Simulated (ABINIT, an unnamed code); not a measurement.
# SiC (P6_3mc): one start, several treatments of the self-energy

Aim: compare treatments of exchange, screening and correlation for the gap of SiC (P6_3mc).

Main program and level: ABINIT 10.8.3; PBE and many-body steps on it, plane waves.

**The experiments to reproduce.**

- Gap 3.26 eV: band gap of pure 4H-SiC, stated as experimental; bulk crystal (pure 4H-SiC, measurement details not given) (quoted in “IBIL Measurement and Optical Simulation of the DI Center in 4H-SiC”, 2023, pmc:10096426).

- Gap 3.2 eV: experimental band gap quoted from earlier work; bulk crystal (quoted in “Local vibrational modes of Si vacancy spin qubits in SiC”, 2020, arxiv:2002.00067).

- Gap 3.285 eV: band gap at low temperature, quoted from earlier experiments; bulk crystal (quoted in “Excitation properties of the divacancy in 4H-SiC”, 2018, arxiv:1804.01167).

This is a report of a sequence of runs, with most program output left out.

### 1. The starting structure

The structure is hexagonal, space group P6_3mc (No. 186). The conventional cell has a = 3.076 Å, b = 3.076 Å, c = 10.071 Å, α = 90.00°, β = 90.00°, γ = 120.00°. Nearest to Si lie 4 C at 1.88 to 1.89 Å. Nearest to C lie 4 Si at 1.88 to 1.89 Å. C has 4 Si at 1.88 to 1.89 Å nearest. Farther neighbours are not listed.

Coordinates:

```cif
data_structure
_symmetry_space_group_name_H-M 'P6_3mc'
_symmetry_Int_Tables_number 186
_cell_length_a 3.0757
_cell_length_b 3.0757
_cell_length_c 10.0706
_cell_angle_alpha 90.000
_cell_angle_beta 90.000
_cell_angle_gamma 120.000
_cell_volume 82.50
loop_
_atom_site_label
_atom_site_type_symbol
_atom_site_symmetry_multiplicity
_atom_site_Wyckoff_symbol
_atom_site_fract_x
_atom_site_fract_y
_atom_site_fract_z
_atom_site_occupancy
Si1 Si 2 b 0.66667 0.33333 0.93784 1
Si2 Si 2 a 0.00000 0.00000 0.68789 1
C1 C 2 b 0.66667 0.33333 0.74980 1
C2 C 2 a 0.00000 0.00000 0.50046 1
```

The cell and positions are those that the Materials Project relaxed with its own functionals (PBE, PBE+U or r2SCAN), kept fixed.

### 2. Empty states on the mesh, 3×3×2 mesh, 358 bands

This step: ABINIT 10.8.3; DFT, PBE, plane waves, norm-conserving pseudopotentials.

The sums over transitions need many empty states on a uniform mesh; this step solves for them.

Input file run.abi:

```
acell 3*1.0 Angstrom
rprim 
  3.075694149693 -0.000000000023 0.000000000000
  -1.537847074826 2.663629267917 0.000000000000
  0.000000000000 0.000000000000 10.070646480000
ntypat 2
znucl 14 6
natom 8
typat 1 1 1 1 2 2 2 2
xred 
  0.666666666667 0.333333333333 0.937841980000
  0.333333333333 0.666666666667 0.437841980000
  0.000000000000 0.000000000000 0.687894380000
  0.000000000000 0.000000000000 0.187894380000
  0.666666666667 0.333333333333 0.749802590000
  0.333333333333 0.666666666667 0.249802590000
  0.000000000000 0.000000000000 0.500460050000
  0.000000000000 0.000000000000 0.000460050000
pp_dirpath "pseudos"
pseudos "Si.upf, C.upf"
ecut 37
ngkpt 3 3 2
nshiftk 1
shiftk 0 0 0
kptopt 1
chksymbreak 0
iscf -2
irdden 1
istwfk *1
nband 358
nbdbuf 32
tolwfr 1e-09
nstep 60
prtvol 0
indata_prefix "in"
outdata_prefix "out"
tmpdata_prefix "tmp"
```

Command:

```sh
$ OMP_NUM_THREADS=1 mpirun -n 4 abinit run.abi > log
```

Run time: 4.6 min. Hardware: 4 MPI ranks of Arm Neoverse V1, shared host; peak memory 0.5 GiB; 18 min of CPU time.

This step gave:

* gap: 3.011 eV
* k of the valence top: 0, 0, 0
* k of the conduction bottom: 0.3333, 0, 0
* least direct gap: 3.856 eV
* k points computed: 6
* lowest point of the top converged band, above the valence top: 124.3914 eV

On this mesh the gap is 3.011 eV.

The density comes from a self-consistent run that is not shown.

### 3. Screening, 3×3×2 mesh, 142 bands, screening to 141.5 eV

The RPA dielectric matrix is built and inverted for each q.

This step: RPA screening on PBE, plane waves, norm-conserving pseudopotentials.

Changes to run.abi since step 2:

```diff
@@ -26,10 +26,11 @@
 chksymbreak 0
-iscf -2
-irdden 1
 istwfk *1
-nband 358
-nbdbuf 32
-tolwfr 1e-09
-nstep 60
-prtvol 0
+occopt 1
+irdwfk 1
+optdriver 3
+nband 142
+ecuteps 5.2
+inclvkb 2
+awtr 1
+symchi 1
 indata_prefix "in"
```

Run time: 38 s. Hardware: 4 MPI ranks; peak memory 1 GiB.

This step gave:

```yaml
eps_infinity_with_local_fields_on_this_mesh_along_the_program_s_q_direction: 9.491
the_same_without_local_fields: 10.38
plasma_frequency: 23.13 eV
plane_waves_in_the_screening_matrix: 301
```

Local fields lower ε∞ by 9 %. On a Γ-centred mesh this coarse the value itself is usually too large, while a short band sum pulls it down.

### 4. G0W0, Godby-Needs plasmon pole

The self-energy is evaluated for the states that the input lists, and the levels follow from it, in one-shot runs by the linearised quasiparticle equation.

This step: G0W0 on PBE, plane waves, norm-conserving pseudopotentials.

Changes to run.abi since step 3:

```diff
@@ -29,8 +29,17 @@
 irdwfk 1
-optdriver 3
+optdriver 4
 nband 142
+gwcalctyp 0
+ecutsigx 37
+symsigma 1
+nkptgw 2
+kptgw 
+  0.0000000000 0.0000000000 0.0000000000
+  0.3333333333 0.0000000000 0.0000000000
+bdgw 
+  15 18
+  15 18
 ecuteps 5.2
-inclvkb 2
-awtr 1
-symchi 1
+irdscr 1
+ppmodel 1
 indata_prefix "in"
```

It took 15 s on 4 MPI ranks; peak memory 0.9 GiB.

This step gave:

```yaml
g0w0_gap_on_the_points_computed: 3.628 eV
starting_gap_on_the_mesh: 3.011 eV
k_of_the_valence_top: 0, 0, 0
k_of_the_conduction_bottom: 0.3333, 0, 0
z_at_the_valence_top: 0.805
z_at_the_conduction_bottom: 0.829
least_direct_g0w0_gap_on_the_computed_points: 4.596 eV
```

The gap on the mesh goes from 3.01 eV to 3.63 eV, a correction of +0.62 eV.

### 5. G0W0, von der Linden-Horsch plasmon pole

Changes to run.abi since step 4:

```diff
@@ -43,3 +43,3 @@
 irdscr 1
-ppmodel 1
+ppmodel 3
 indata_prefix "in"
```

The job ended after 8.1 s (4 MPI ranks; peak memory 0.85 GiB).

Numbers from this step:

| Property | Result |
| --- | --- |
| G0W0 gap on the points computed | 3.582 eV |
| starting gap on the mesh | 3.011 eV |
| k of the valence top | 0, 0, 0 |
| k of the conduction bottom | 0.3333, 0, 0 |
| Z at the valence top | 0.832 |
| Z at the conduction bottom | 0.854 |
| least direct G0W0 gap on the computed points | 4.573 eV |

Against G0W0 in ABINIT (3×3×2 mesh, 142 bands, screening to 141.5 eV, Godby-Needs plasmon pole), the gap moves by −0.046 eV.

### 6. G0W0, Hybertsen-Louie plasmon pole

Changes to run.abi since step 5:

```diff
@@ -43,3 +43,3 @@
 irdscr 1
-ppmodel 3
+ppmodel 2
 indata_prefix "in"
```

Elapsed: 15 s, on 4 MPI ranks; peak memory 0.88 GiB.

This step gave:

| Property | Result |
| --- | --- |
| G0W0 gap on the points computed | 3.665 eV |
| starting gap on the mesh | 3.011 eV |
| k of the valence top | 0, 0, 0 |
| k of the conduction bottom | 0.3333, 0, 0 |
| least direct G0W0 gap on the computed points | 4.643 eV |

Against G0W0 in ABINIT (3×3×2 mesh, 142 bands, screening to 141.5 eV, Godby-Needs plasmon pole), the gap moves by +0.037 eV.

### 7. One-shot Hartree-Fock

This step: one-shot Hartree-Fock on PBE, plane waves, norm-conserving pseudopotentials.

Changes to run.abi since step 6:

```diff
@@ -30,4 +30,4 @@
 optdriver 4
-nband 142
-gwcalctyp 0
+nband 20
+gwcalctyp 5
 ecutsigx 37
@@ -41,5 +41,4 @@
   15 18
-ecuteps 5.2
-irdscr 1
-ppmodel 2
+ixc_sigma 40
+fftgw 31
 indata_prefix "in"
```

It took 3.9 s on 4 MPI ranks; peak memory 0.47 GiB.

This step gave:

| Quantity | Value |
| --- | --- |
| quasiparticle gap on the points computed | 9.870 eV |
| starting gap on the mesh | 3.011 eV |
| k of the valence top | 0, 0, 0 |
| k of the conduction bottom | 0.3333, 0, 0 |
| least direct quasiparticle gap on the computed points | 10.96 eV |

Against G0W0 in ABINIT (3×3×2 mesh, 142 bands, screening to 141.5 eV, Godby-Needs plasmon pole), the gap moves by +6.242 eV.

### 8. Screening, 3×3×2 mesh, 142 bands, screening to 141.5 eV

This step: RPA screening on PBE, plane waves, norm-conserving pseudopotentials.

Changes to run.abi since step 7:

```diff
@@ -29,16 +29,14 @@
 irdwfk 1
-optdriver 4
-nband 20
-gwcalctyp 5
-ecutsigx 37
-symsigma 1
-nkptgw 2
-kptgw 
-  0.0000000000 0.0000000000 0.0000000000
-  0.3333333333 0.0000000000 0.0000000000
-bdgw 
-  15 18
-  15 18
-ixc_sigma 40
-fftgw 31
+optdriver 3
+nband 142
+ecuteps 5.2
+inclvkb 2
+awtr 1
+symchi 1
+gwcalctyp 2
+nfreqre 16
+freqremax 40 eV
+nfreqim 8
+spmeth 1
+nomegasf 120
 indata_prefix "in"
```

It took 52 s on 4 MPI ranks; peak memory 1.4 GiB.

Numbers from this step:

```
ε∞ with local fields, on this mesh, along the program's q direction : 9.518
the same without local fields                                       : 10.41
plasma frequency                                                    : 23.13 eV
plane waves in the screening matrix                                 : 301
```

### 9. G0W0, contour deformation

This step: G0W0 on PBE, plane waves, norm-conserving pseudopotentials.

Changes to run.abi since step 8:

```diff
@@ -29,14 +29,16 @@
 irdwfk 1
-optdriver 3
+optdriver 4
 nband 142
+gwcalctyp 2
+ecutsigx 37
+symsigma 1
+nkptgw 2
+kptgw 
+  0.0000000000 0.0000000000 0.0000000000
+  0.3333333333 0.0000000000 0.0000000000
+bdgw 
+  15 18
+  15 18
 ecuteps 5.2
-inclvkb 2
-awtr 1
-symchi 1
-gwcalctyp 2
-nfreqre 16
-freqremax 40 eV
-nfreqim 8
-spmeth 1
-nomegasf 120
+irdscr 1
 indata_prefix "in"
```

The job ended after 9.9 s (4 MPI ranks; peak memory 1.2 GiB; 39 s of CPU time).

This step gave:

- G0W0 gap on the points computed: 3.673 eV
- starting gap on the mesh: 3.011 eV
- k of the valence top: 0, 0, 0
- k of the conduction bottom: 0.3333, 0, 0
- least direct G0W0 gap on the computed points: 4.635 eV

Against G0W0 in ABINIT (3×3×2 mesh, 142 bands, screening to 141.5 eV, Godby-Needs plasmon pole), the gap moves by +0.045 eV.

### 10. Side by side

Times are wall times on 4 MPI ranks of Arm Neoverse V1, shared host, good to a factor of about two. A run's time includes the screening step that it read.

```csv
run,mesh,bands,screening cutoff (eV),DFT gap (eV),gap on the mesh (eV),direct (eV),ε∞ used,time
"G0W0, Godby-Needs plasmon pole",3×3×2,142,141.5,3.011,3.628,4.596,9.49,53 s
"G0W0, von der Linden-Horsch plasmon pole",3×3×2,142,141.5,3.011,3.582,4.573,9.49,46 s
"G0W0, Hybertsen-Louie plasmon pole",3×3×2,142,141.5,3.011,3.665,4.643,9.49,53 s
one-shot Hartree-Fock,3×3×2,-,-,3.011,9.870,10.962,-,3.9 s
"G0W0, contour deformation",3×3×2,142,141.5,3.011,3.673,4.635,9.52,62 s
```

### 11. What came out

```yaml
g0w0_godby_needs_plasmon_pole: 3.628 eV
g0w0_von_der_linden_horsch_plasmon_pole: 3.582 eV
g0w0_hybertsen_louie_plasmon_pole: 3.665 eV
one_shot_hartree_fock: 9.870 eV
g0w0_contour_deformation: 3.673 eV
known_limits: not at the basis limit; coarse k mesh
```

**Reading.** G0W0, von der Linden-Horsch plasmon pole: −0.046 eV against G0W0, Godby-Needs plasmon pole. G0W0, Hybertsen-Louie plasmon pole: +0.037 eV against G0W0, Godby-Needs plasmon pole. One-shot Hartree-Fock: +6.242 eV against G0W0, Godby-Needs plasmon pole. G0W0, contour deformation: +0.045 eV against G0W0, Godby-Needs plasmon pole. Bare exchange alone opens the gap to 9.87 eV; against G0W0, correlation takes back 6.24 eV. Against experiment, by G0W0, Godby-Needs plasmon pole: the gap of 3.63 eV lies +0.37 eV from the measured 3.26 eV (kind not stated, quoted 2023); the gap of 3.63 eV lies +0.43 eV from the measured 3.2 eV (kind not stated, quoted 2020); the gap of 3.63 eV lies +0.34 eV from the measured 3.285 eV (kind not stated, quoted 2018). These are gaps on the mesh, at modest bands and cutoff. The calculation has static nuclei and no excitons; a measured gap holds zero-point and thermal motion, which mostly lowers it. Bands and cutoff are finite, so the gap is not at the basis limit. The miss can reach some tenths of an eV and take either sign; the mesh is an error of its own. In the G0W0 runs levels were corrected at 2 k points alone, so a gap called «on the mesh» is the least over those, and an edge elsewhere would be missed. A denser mesh or path gives a starting gap of 2.23 eV: the GW mesh misses a band edge, so its gaps are not the fundamental one. The 3×3×2 mesh is coarse for this cell, which bears on the long-range parts of exchange and screening.

[Paths, hosts, dates, memory and timing lines, banners, echoed tables and standing remarks are left out of the program output.]

[Logs are printed without paths, hosts, clocks, repeated set-up lines and the standing remarks that a program may print on its own settings, such as how far it seeks lower states.]

[Runs of the session that timed out or met a known fault of the program may be left out.]

[Hosts, paths, dates, database ids (printed as entryN), source tags and the programs' standing remarks are cut or masked in the printed files.]

[G0W0 gaps are taken among the corrected bands and points alone; a level outside them can change the order at an edge.]

[Where the unnamed code stands beside ABINIT at settings called matched, ABINIT's density can come from a denser mesh and the files from another edition; pairs whose starting gaps differed by over 0.03 eV were left out, so agreement reads better than it is.]
